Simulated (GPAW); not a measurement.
Two runs on TiO2 (Anatase).

The structure is tetragonal, space group I4_1/amd (No. 141). Conventional cell: a = 3.784 Å, b = 3.784 Å, c = 9.515 Å, α = 90.00°, β = 90.00°, γ = 90.00°. Ti has 6 O at 1.93 to 1.98 Å nearest. Nearest to O lie 3 Ti at 1.93 to 1.98 Å. Farther neighbours and most contacts between anions are not listed.

```
Ti O
1.0
    -1.89210    1.89210    4.75730
     1.89210   -1.89210    4.75730
     1.89210    1.89210   -4.75730
Ti O
2 4
Direct
  0.00000 0.00000 0.00000
  0.75000 0.25000 0.50000
  0.20810 0.20810 0.00000
  0.95810 0.45810 0.50000
  0.54190 0.04190 0.50000
  0.79190 0.79190 0.00000
```

The cell and positions come from the Crystallography Open Database and are kept as given unless a step says otherwise.

The first (GPAW, G0W0 on LDA, PAW, 6×6×6 mesh, 106 bands, screening to 78 eV, Godby-Needs plasmon pole) moved the gap on the mesh from 2.07 eV to 3.97 eV.

Question: What gap does the second give (GPAW, G0W0 on LDA, PAW, 6×6×6 mesh, 106 bands, screening to 78 eV, full frequency, Hilbert transform)?

3.87 eV, that is −0.09 eV from the first. These two treatments agree here; that need not hold for other pole counts or grids.

These stock PAW sets were not made for GW.

In the G0W0 run levels were corrected at 3 k points alone, so a gap called «on the mesh» is the least over those, and an edge elsewhere would be missed.

Measured cost of this study's runs, whether or not they are used above (GPAW, LDA, TiO2, 6 atoms, cutoff 600 eV), all on 8 MPI ranks of Arm Neoverse V2, shared host:

| run | k-mesh | bands | screening cutoff | frequencies | wall time |
| --- | --- | --- | --- | --- | --- |
| SCF | 8×8×8 | – | – | – | 19 s |
| states at fixed density | 6×6×6 | 239 | – | – | 57 s |
| G0W0 | 6×6×6 | 106 | 78 eV | plasmon pole | 5.7 min |
| G0W0 | 6×6×6 | 106 | 78 eV | full frequency | 8.7 min |

Each time is that of one step. Some steps read the files of earlier runs, which need not all be listed here.

[Paths, hosts, dates, memory and timing lines, banners, echoed tables and standing remarks are left out of the program output.]

[Logs are printed without paths, hosts, clocks, repeated set-up lines and the standing remarks that a program may print on its own settings, such as how far it seeks lower states.]

[Runs of the session that timed out or met a known fault of the program may be left out.]

[Hosts, paths, dates, database ids (printed as entryN), source tags and the programs' standing remarks are cut or masked in the printed files.]
